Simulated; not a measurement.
## Zr (P6_3/mmc, 2 atoms in the cell) under uniaxial strain along c

Wanted: the shifts of the zone-centre modes of Zr (P6_3/mmc, 2 atoms in the cell) with strain.

Program: an electronic-structure code. Level of theory: DFT LDA, scalar-relativistic, plane waves, PAW; PAW set soft_1. Results are calculated unless marked as measured.

Report form: the programs' logs are mostly left out.

## Step 1: The starting structure

The structure is hexagonal, space group P6_3/mmc (No. 194). Conventional cell: a = 3.232 Å, b = 3.232 Å, c = 5.147 Å, α = 90.00°, β = 90.00°, γ = 120.00°. Nearest to Zr lie 12 Zr at 3.18 to 3.23 Å.

## Step 2: Relaxation

The cell and atoms are relaxed, since residual forces and stress would shift the frequencies.

File input.yaml:

```yaml
crystal:
  lattice:
    - [3.232, 0.0, 0.0]
    - [-1.616, 2.798994105, 0.0]
    - [0.0, 0.0, 5.147]
  atoms:
    - { symbol: Zr, position: [0.33333333, 0.66666667, 0.25] }
    - { symbol: Zr, position: [0.66666667, 0.33333333, 0.75] }
kpoints:
  mp_grid: { grid: [15, 15, 8] }
hamiltonian:
  xc: lda
  pseudopotentials: { kind: paw, paw: { folder: soft_1 }, xc_functional: pbe }
scf:
  occupations: { method: gaussian, width: 0.1 }
output:
  forces: true
  stress: true
  eigenvalues: true
relax:
  adjacent_minimum: "off"
  f_tol: 0.005
  max_steps: 80
  cell: { stress_tol: 0.05 }
```

On the command line:

```sh
dft run input.yaml --threads 4 --pin off --max-ram 10240MiB --backend cpu --events-out ev --progress --plain --runs-dir out
```

The job ended after 9.5 s (4 threads of Arm Neoverse V1, shared host; peak memory 0.39 GiB; 36 s of CPU time).

Step by step:

```tsv
step	energy less that of the first step (eV)	largest force component (eV/Å)	pressure (GPa)	volume (Å³)
1	0.0000	0.0000	-6.07	46.56
2	0.0239	0.0000	8.86	40.43
3	-0.0594	0.0000	-0.49	43.81
4	-0.0600	0.0000	0.06	43.56
5	-0.0601	0.0000	0.02	43.57
6	-0.0601	0.0000	0.00	43.57
7*	-0.0599	0.0000	0.00	43.57
```

Relaxation steps marked * repeat the geometry before them on a plane-wave basis chosen anew for their cell, so energy and pressure can jump there. Relaxation step 2 was tried and not accepted.

The run keeps the 24 symmetry operations that it works with, so distortions that break them were not tested.

```tsv
conventional cell, symmetrised	before	after	change
a (Å)	3.232	3.143	-2.7 %
b (Å)	3.232	3.143	-2.7 %
c (Å)	5.147	5.092	-1.1 %
volume (Å³/atom)	23.28	21.79	-6.4 %
```

The relaxed structure:

```xyz
2
Lattice="3.1433 0.0000 0.0000 -1.5717 2.7222 0.0000 0.0000 0.0000 5.0923" Properties=species:S:1:pos:R:3 pbc="T T T"
Zr    0.0000    1.8148    1.2731
Zr    1.5717    0.9074    3.8192
```

Numbers from this step:

```yaml
pressure: -0.002587 GPa
volume_per_atom: 21.79 Å³
gap_on_the_k_mesh: 0 eV
```

In this step the volume went from 23.28 to 21.79 Å³/atom.

## Step 3: Tight relaxation

Phonons need small forces and stress, so the relaxation is finished with tight tolerances on 15×15×8 k points.

input.yaml, the sections that differ from step 2:

```yaml
crystal:
  lattice:
    - [3.1433107583, 0.0, 0.0]
    - [-1.5716553791, 2.7221869686, 0.0]
    - [0.0, 0.0, 5.0922626239]
  atoms:
    - { symbol: Zr, position: [0.3333333333, 0.6666666667, 0.25] }
    - { symbol: Zr, position: [0.6666666667, 0.3333333333, 0.75] }
scf:
  occupations: { method: methfessel_paxton, width: 0.2 }
relax:
  adjacent_minimum: "off"
  f_tol: 0.001
  max_steps: 60
  cell: { stress_tol: 0.01 }
# kpoints, hamiltonian, output: as in step 2
```

It took 5.8 s on 4 threads; peak memory 0.39 GiB.

Little changed from the start: no atom moved by 0.005 Å and no cell edge by 0.1 %.

Numbers from this step:

- pressure: 7.30e-5 GPa
- volume per atom: 21.78 Å³

The forces vanish by symmetry and the pressure is 0.000 GPa, within the tolerances set. The cell now holds 21.78 Å³/atom.

## Step 4: Zone-centre response at rest

The force constants come from the linear response of the density to a displacement.

The modes at rest are the reference of the series.

input.yaml, the sections that differ from step 3:

```yaml
crystal:
  lattice:
    - [3.1430227527, 0.0, 0.0]
    - [-1.5715113763, 2.7219375485, 0.0]
    - [0.0, 0.0, 5.0919837928]
  atoms:
    - { symbol: Zr, position: [0.3333333333, 0.6666666667, 0.25] }
    - { symbol: Zr, position: [0.6666666667, 0.3333333333, 0.75] }
output:
  eigenvalues: true
phonons:
  method: dfpt
# kpoints, hamiltonian, scf: as in step 3
# relax: removed
```

The job ended after 19 s (4 threads; peak memory 0.92 GiB).

Numbers from this step:

```
sum-rule residual before enforcement                    : 4.20e-5 eV/Å²
point group                                             : 6/mmm
highest optical mode at the zone centre (no LO-TO term) : 171.7 cm⁻¹
lowest optical zone-centre mode                         : 51.85 cm⁻¹
```

Patterns of degenerate modes are one choice out of their space. Modes at Γ:

```tsv
mode	frequency (cm⁻¹)	symmetry
1	0.0	acoustic
2	0.0	acoustic
3	0.0	acoustic
4	51.9	E2g
5	51.9	E2g
6	171.7	B1g
```

Displacements in mode 5 (51.9 cm⁻¹), the largest set to 1:
```
Zr1  0.00  1.00  0.00
Zr2  0.00 -1.00  0.00
```

Displacements in mode 6 (171.7 cm⁻¹), the largest set to 1:
```
Zr1  0.00  0.00  1.00
Zr2  0.00  0.00 -1.00
```

Before it was imposed, the acoustic sum rule was missed by 4.2e-5 eV/Å². Small misses are needed for a sound result but don't prove that mesh and cutoff are converged. The lowest optical mode is real, 51.9 cm⁻¹.

## Step 5: A member of the series: uniaxial strain of +4 % along c

The cell takes a uniaxial strain of +4 % along c. The strained length and the angles are held, while the rest of the cell and the atoms relax.

input.yaml, the sections that differ from step 4:

```yaml
crystal:
  lattice:
    - [3.1059995906, 0.0, 0.0]
    - [-1.5529997953, 2.6898745496, 0.0]
    - [0.0, 0.0, 5.2956631444]
  atoms:
    - { symbol: Zr, position: [0.3333333353, 0.6666666647, 0.25] }
    - { symbol: Zr, position: [0.6666666647, 0.3333333353, 0.75] }
output:
  forces: true
  stress: true
  eigenvalues: true
relax:
  adjacent_minimum: "off"
  f_tol: 0.001
  max_steps: 60
  cell: { stress_tol: 0.01, fix: [c, angles] }
# kpoints, hamiltonian, scf: as in step 4
# phonons: removed
```

Elapsed: 12 s, on 4 threads; peak memory 0.49 GiB; 46 s of CPU time.

The steps of the relaxation:

```tsv
step	energy less that of the first step (eV)	largest force component (eV/Å)	pressure (GPa)	volume (Å³)
1	0.0000	0.0000	-2.03	44.24
2	-0.0006	0.0000	-0.83	43.68
3	-0.0009	0.0000	-1.28	43.89
4*	-0.0009	0.0000	-1.28	43.89
```

Relaxation steps marked * repeat the geometry before them on a plane-wave basis chosen anew for their cell, so energy and pressure can jump there.

```tsv
conventional cell, symmetrised	before	after	change
a (Å)	3.106	3.093	-0.4 %
b (Å)	3.106	3.093	-0.4 %
c (Å)	5.296	5.296	-0.0 %
volume (Å³/atom)	22.12	21.94	-0.8 %
```

The relaxed structure:

```xyz
2
Lattice="3.0935 0.0000 0.0000 -1.5467 2.6790 0.0000 0.0000 0.0000 5.2957" Properties=species:S:1:pos:R:3 pbc="T T T"
Zr    0.0000    1.7860    1.3239
Zr    1.5467    0.8930    3.9717
```

This step gave:

| Property | Result |
| --- | --- |
| pressure | -1.283 GPa |
| volume per atom | 21.94 Å³ |

The forces vanish by symmetry.

The cell shrank by 0.8 % in volume.

## Step 6: Modes of this member: uniaxial strain of +4 % along c

The zone-centre modes follow for uniaxial strain of +4 % along c.

input.yaml, the sections that differ from step 5:

```yaml
crystal:
  lattice:
    - [3.0934741074, 0.0, 0.0]
    - [-1.5467370537, 2.679027163, 0.0]
    - [0.0, 0.0, 5.2956631444]
  atoms:
    - { symbol: Zr, position: [0.3333333405, 0.6666666595, 0.25] }
    - { symbol: Zr, position: [0.6666666595, 0.3333333405, 0.75] }
output:
  eigenvalues: true
phonons:
  method: dfpt
# kpoints, hamiltonian, scf: as in step 5
# relax: removed
```

The job ended after 18 s (4 threads; peak memory 0.93 GiB; 66 s of CPU time).

Numbers from this step:

* sum-rule residual before enforcement: 2.44e-5 eV/Å²
* highest optical mode at the zone centre (no LO-TO term): 170.0 cm⁻¹
* lowest optical zone-centre mode: 53.77 cm⁻¹

Patterns of degenerate modes are one choice out of their space. Modes at Γ:

```tsv
mode	frequency (cm⁻¹)	symmetry
1	0.0	acoustic
2	0.0	acoustic
3	0.0	acoustic
4	53.8	E2g
5	53.8	E2g
6	170.0	B1g
```

The lowest optical mode is real, 53.8 cm⁻¹, and the highest lies at 170.0 cm⁻¹.

## Step 7: A member of the series: uniaxial strain of -4 % along c

The cell takes a uniaxial strain of -4 % along c. The strained length and the angles are held, while the rest of the cell and the atoms relax.

input.yaml, the sections that differ from step 6:

```yaml
crystal:
  lattice:
    - [3.1787446349, 0.0, 0.0]
    - [-1.5893723175, 2.752873606, 0.0]
    - [0.0, 0.0, 4.8883044412]
  atoms:
    - { symbol: Zr, position: [0.3333334585, 0.6666665415, 0.25] }
    - { symbol: Zr, position: [0.6666665415, 0.3333334585, 0.75] }
output:
  forces: true
  stress: true
  eigenvalues: true
relax:
  adjacent_minimum: "off"
  f_tol: 0.001
  max_steps: 60
  cell: { stress_tol: 0.01, fix: [c, angles] }
# kpoints, hamiltonian, scf: as in step 6
# phonons: removed
```

The job ended after 11 s (4 threads; peak memory 0.49 GiB; 42 s of CPU time).

The steps of the relaxation:

```tsv
step	energy less that of the first step (eV)	largest force component (eV/Å)	pressure (GPa)	volume (Å³)
1	0.0000	0.0000	2.54	42.78
2	0.0000	0.0000	0.96	43.42
3	-0.0008	0.0000	1.73	43.10
4*	-0.0009	0.0000	1.73	43.10
```

Relaxation steps marked * repeat the geometry before them on a plane-wave basis chosen anew for their cell, so energy and pressure can jump there.

```tsv
conventional cell, symmetrised	before	after	change
a (Å)	3.179	3.191	+0.4 %
b (Å)	3.179	3.191	+0.4 %
c (Å)	4.888	4.888	+0.0 %
volume (Å³/atom)	21.39	21.55	+0.8 %
```

Final coordinates:

```xyz
2
Lattice="3.1907 0.0000 0.0000 -1.5954 2.7632 0.0000 0.0000 0.0000 4.8883" Properties=species:S:1:pos:R:3 pbc="T T T"
Zr    0.0000    1.8422    1.2221
Zr    1.5954    0.9211    3.6662
```

Numbers from this step:

```
pressure        : 1.732 GPa
volume per atom : 21.55 Å³
```

The largest force component left is 3.0e-4 meV/Å.

## Step 8: Modes of this member: uniaxial strain of -4 % along c

The zone-centre modes follow for uniaxial strain of -4 % along c.

input.yaml, the sections that differ from step 7:

```yaml
crystal:
  lattice:
    - [3.1907084218, 0.0, 0.0]
    - [-1.5953542109, 2.7632345493, 0.0]
    - [0.0, 0.0, 4.8883044412]
  atoms:
    - { symbol: Zr, position: [0.3333333884, 0.6666666116, 0.25] }
    - { symbol: Zr, position: [0.6666666116, 0.3333333884, 0.75] }
output:
  eigenvalues: true
phonons:
  method: dfpt
# kpoints, hamiltonian, scf: as in step 7
# relax: removed
```

The job ended after 17 s (4 threads; peak memory 0.91 GiB; 64 s of CPU time).

This step gave:

| Item | Value |
| --- | --- |
| sum-rule residual before enforcement | 1.23e-5 eV/Å² |
| highest optical mode at the zone centre (no LO-TO term) | 192.2 cm⁻¹ |
| lowest optical zone-centre mode | 57.53 cm⁻¹ |

Patterns of degenerate modes are one choice out of their space. Modes at Γ:

```tsv
mode	frequency (cm⁻¹)	symmetry
1	0.0	acoustic
2	0.0	acoustic
3	0.0	acoustic
4	57.5	E2g
5	57.5	E2g
6	192.2	B1g
```

The lowest optical mode is real, 57.5 cm⁻¹, and the highest lies at 192.2 cm⁻¹.

For the highest optical mode at the zone centre (no LO-TO term), step 4 gave 172 cm⁻¹; this run, with strain -4 %, gives 192 cm⁻¹ (+12 %).

## Step 9: The series together

The members are set side by side, also those not shown above.

Stress is positive in compression; energies are extrapolated to zero smearing, and E0 is that at rest; the edges not held and the atoms are relaxed in each cell; all runs use 15×15×8 k points and Methfessel-Paxton smearing of 0.2 eV. State of the crystal along the series:

```tsv
strain (%)	stress along the axis (GPa)	free strain along a (%)	free strain along b (%)	E - E0 (meV/atom)
-4	5.21	1.517	1.517	14.21
-3	3.853	1.137	1.137	7.89
-2	2.505	0.7616	0.7616	3.469
-1	1.213	0.3843	0.3843	0.8716
0	0.001962	0	0	0
1	-1.115	-0.3897	-0.3897	0.7123
2	-2.132	-0.7837	-0.7837	2.845
3	-3.05	-1.178	-1.178	6.258
4	-3.842	-1.577	-1.577	10.82
```

Optical modes are counted from below at rest and tracked from member to member by their patterns, and modes that stay within 0.3 cm⁻¹ of each other stand once; labels, where given, are those at rest; the edges not held and the atoms are relaxed in each cell; all runs use 15×15×8 k points and Methfessel-Paxton smearing of 0.2 eV. Optical modes along the series:

```tsv
strain (%)	optical mode 1 E2g (cm⁻¹)	optical mode 2 B1g (cm⁻¹)
-4	57.53	192.2
-3	55.15	184.6
-2	53.18	178.2
-1	52.05	173.8
0	51.85	171.7
1	52.3	172.1
2	52.98	173.2
3	53.52	172.9
4	53.77	170
```

Value and slope at zero strain of a cubic (a lower polynomial where under five rows exist) through the rows within 2 % of rest. Slopes at rest:

```tsv
mode	frequency (cm⁻¹)	shift per percent of strain (cm⁻¹)	shift per GPa of compressive stress (cm⁻¹)
optical mode 1 E2g	51.9	0.18	-0.16
optical mode 2 B1g	171.9	-0.72	0.62
```

## Step 10: Summary of results

```
members                                                          : 9
highest optical mode at the zone centre (no LO-TO term), at rest : 171.7 cm⁻¹
Young’s modulus along c                                          : 117 GPa
optical mode 1 E2g, shift per percent                            : 0.18 cm⁻¹
optical mode 2 B1g, shift per percent                            : -0.72 cm⁻¹
```

What this shows: The stress changes by 1.17 GPa for each percent, a Young’s modulus of 117 GPa along c. For each percent the free edge responds with -0.39 %. Within 2 % of rest optical mode 1 E2g and optical mode 2 B1g bend away from a straight line, so a single slope holds only near rest. These are harmonic frequencies at zero temperature: anharmonic shifts, linewidths and thermal expansion are left out. With no gap, or one that is small against the smearing, the frequencies hang on the k mesh and the smearing, most of all near Kohn anomalies. The PAW files were made for PBE; the program adapts parts of them to the functional of the run, but their partial waves stay those of PBE, an approximation that was not tested in this session. Only the zone centre was solved, so an instability at another wavevector cannot show here.

[Logs are printed without paths, hosts, clocks, repeated set-up lines and the standing remarks that a program may print on its own settings, such as how far it seeks lower states.]

[Hosts, paths, dates, database ids (printed as entryN), source tags and the programs' standing remarks are cut or masked in the printed files.]
